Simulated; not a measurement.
Computed results, one entry a study.

**Dielectric function and optical constants of BiTe3As (model structure)**

It takes space group R3m (No. 160, trigonal). Conventional cell: a = 4.268 Å, b = 4.268 Å, c = 30.939 Å, α = 90.00°, β = 90.00°, γ = 120.00°. Nearest to Bi lie 6 Te at 3.07 to 3.26 Å. Nearest to Te lie 3 Bi at 3.07 Å. Nearest to Te lie 3 As at 2.88 Å. Te has 3 As at 3.04 Å and 3 Bi at 3.26 Å nearest. Nearest to As lie 6 Te at 2.88 to 3.04 Å. Farther neighbours and most contacts between anions are not listed.

```
Bi Te As
1.0
     2.13390    1.23201   10.31309
    -2.13390    1.23201   10.31309
     0.00000   -2.46402   10.31309
Bi Te As
1 3 1
Direct
  0.39576 0.39576 0.39576
  0.78821 0.78821 0.78821
  0.22050 0.22050 0.22050
  0.99321 0.99321 0.99321
  0.60232 0.60232 0.60232
```

| Property | Result |
| --- | --- |
| method | DFT, PBE, plane-wave PAW, default files, scalar-relativistic, independent-particle optical response without local fields (and 2 further levels or steps) |
| program | unnamed code |
| settings of one run | response mesh 10×10×10, line width 0.1 eV, cutoff 420 eV, fixed occupations, geometry relaxed |
| cost | 3 runs, 5.3 min in all on 4 threads of Intel Xeon Platinum 8375C at 2.90GHz (Ice Lake), shared host (the runs of this entry) |
| notes | The structure was built from a prototype and need not be the compound’s stable phase. Excitons and phonon-assisted transitions are missing, and so are local fields; PBE gaps are as a rule too small, which pulls the onset down and ε∞ up, while the missing spin-orbit coupling works the other way with such heavy atoms. Distinct maxima of Im ε, read by a parabola through the highest points, lie at 1.61 eV (85) and 7.16 eV (6.0) for E ∥ x or y. |
| gap on the path | 0.356 eV |
| least direct gap on the path | 0.396 eV |
| electronic dielectric constant ε∞, mean over x, y and z (by symmetry where fewer were run) (independent particles) | 43.4 |
| absorption onset, first axis (α over 10⁴ cm⁻¹, or the direct gap if that lies higher) | 0.566 eV |
| main peak of Im epsilon, first axis | 1.61 eV |
| centre of weight of the strongest loss peak in the window, first axis | 16.4 eV |
| photocurrent from vertical transitions in a film 500 nm thick on a perfect mirror (two passes), AM1.5G, no front reflection, all carriers collected | 64.5 mA/cm² |

At this level (PBE, independent particles) BiTe3As has a mean ε∞ = 43.4 and n = 8.16 at 1550 nm (E ∥ x); absorption sets in near 0.6 eV, and Im ε peaks at 1.6 eV (E ∥ x). The cell grew by 7.5 % in volume.

[Logs are printed without paths, hosts, clocks, repeated set-up lines and the standing remarks that a program may print on its own settings, such as how far it seeks lower states.]

[Hosts, paths, dates, database ids (printed as entryN), source tags and the programs' standing remarks are cut or masked in the printed files.]
